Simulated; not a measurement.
Entries from a set of simulations; values are calculated unless marked as measured.

**Te2Pt (P-3m1): phonon-mediated transition temperature**

It takes space group P-3m1 (No. 164, trigonal). Conventional cell: a = 4.092 Å, b = 4.092 Å, c = 5.354 Å, α = 90.00°, β = 90.00°, γ = 120.00°. Te has 3 Pt at 2.73 Å nearest. Nearest to Pt lie 6 Te at 2.73 Å. Farther neighbours and most contacts between anions are not listed.

```
Te Pt
1.0
     4.09153    0.00000    0.00000
    -2.04576    3.54337    0.00000
     0.00000    0.00000    5.35373
Te Pt
2 1
Direct
  0.33333 0.66667 0.25423
  0.66667 0.33333 0.74577
  0.00000 0.00000 0.00000
```

| Property | Result |
| --- | --- |
| method | DFT PBE, scalar-relativistic, plane waves, PAW; PAW set soft_1 |
| program | unnamed code |
| settings of one run | cutoff 420 eV, 9×9×6 k-mesh, Methfessel-Paxton occupations, smearing width 0.2 eV, 12×12×8 scattering mesh, 3×3×2 q-mesh, PAW set soft 1 |
| cost | 9 runs, 32 min in all on 4 threads of Arm Neoverse V2, shared host (the runs of this entry) |
| notes | The program’s warnings: phonon interpolation lacks quadrupole term. The resistivity is not converged: the component that moves most changes by 45 % between the two finest meshes at 300 K. No spin–orbit coupling, which matters for Pt. By the run’s own test λ is not converged in the fine mesh: it moves by 25 % between the two finest. The run’s transport test calls it not converged in the mesh; ρ(300 K) moves by 45 % in the component that moves most. μ* is a typed number, phonons are harmonic, and spin fluctuations are left out; at μ* = 0.13 McMillan’s formula turns 1 % in λ into about 11 % in Tc. |
| meshes | q 3×3×2, k 9×9×6, scattering 12×12×8 |
| coupling constant λ | 0.342 |
| log mean phonon energy ħω_log | 11.0 meV |
| Allen–Dynes Tc at μ* = 0.1 | 0.194 K |
| Allen–Dynes Tc at μ* = 0.13 | 0.0559 K |
| anisotropic Eliashberg Tc at μ* = 0.1 | 0.197 K |

In the last run (PBE, q 3×3×2, k 9×9×6, scattering 12×12×8), with λ = 0.34 and ħω_log = 11.0 meV, Tc at μ* = 0.13 is 0.055 K by McMillan's formula and 0.056 K by Allen and Dynes's. Raising μ* from 0.10 to 0.16 lowers the Allen–Dynes value from 0.19 to 0.0087 K.

[Logs are printed without paths, hosts, clocks, repeated set-up lines and the standing remarks that a program may print on its own settings, such as how far it seeks lower states.]

[Hosts, paths, dates, database ids (printed as entryN), source tags and the programs' standing remarks are cut or masked in the printed files.]
